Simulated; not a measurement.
Records of electronic-structure calculations.

```cif
data_tac
_symmetry_space_group_name_H-M 'Fm-3m'
_symmetry_Int_Tables_number 225
_cell_length_a 4.4758
_cell_length_b 4.4758
_cell_length_c 4.4758
_cell_angle_alpha 90.000
_cell_angle_beta 90.000
_cell_angle_gamma 90.000
_cell_volume 89.66
loop_
_atom_site_label
_atom_site_type_symbol
_atom_site_symmetry_multiplicity
_atom_site_Wyckoff_symbol
_atom_site_fract_x
_atom_site_fract_y
_atom_site_fract_z
_atom_site_occupancy
Ta1 Ta 4 a 0.00000 0.00000 0.00000 1
C1 C 4 b 0.50000 0.00000 0.00000 1
_calc_subject 'λ, α²F and ρ(T) of TaC (Fm-3m)'
_calc_method 'DFT PBE, scalar-relativistic, plane waves, PAW; PAW set soft_1'
_calc_program 'unnamed code'
_calc_settings_of_one_run 'cutoff 420 eV, 24×24×24 k-mesh, Methfessel-Paxton occupations, smearing width 0.2 eV, 40×40×40 scattering mesh, 6×6×6 q-mesh, PAW set soft 1'
_calc_cost '7 runs, 4.9 min in all on 1 × NVIDIA GB200 with 16 threads of Arm Neoverse V2, shared host (the runs of this entry)'
_calc_notes 'No spin–orbit coupling, which matters for Ta. In the run quoted no mode is imaginary at the wavevectors of the 6×6×6 mesh; another run of the session found or stopped at an imaginary mode. A coarser run stopped at an imaginary mode, so the soft modes hang on the meshes. Only scattering by harmonic phonons counts; impurities, grain boundaries and thermal expansion are left out.'
_calc_run 'PBE, q 6×6×6, k 24×24×24, scattering 40×40×40'
_calc_coupling_constant_lambda '0.815'
_calc_log_mean_phonon_energy_omega_log '21.1 meV'
_calc_states_at_the_fermi_level '0.316 states/eV/spin/cell'
_calc_resistivity_at_300_k '16.9 μΩ cm'
_calc_drude_plasma_energy '8.18 eV'
_calc_resistivity_times_mean_free_path '7.05 × 10⁻¹⁶ Ω m²'
_calc_hall_coefficient_at_300_k '-10 × 10⁻¹¹ m³/C'
_calc_change_between_its_two_finest_scattering_meshes 'λ 2 %, resistivity at 300 K 3 %'
_calc_time_of_that_run '3.2 min'
```

[Logs are printed without paths, hosts, clocks, repeated set-up lines and the standing remarks that a program may print on its own settings, such as how far it seeks lower states.]

[Hosts, paths, dates, database ids (printed as entryN), source tags and the programs' standing remarks are cut or masked in the printed files.]
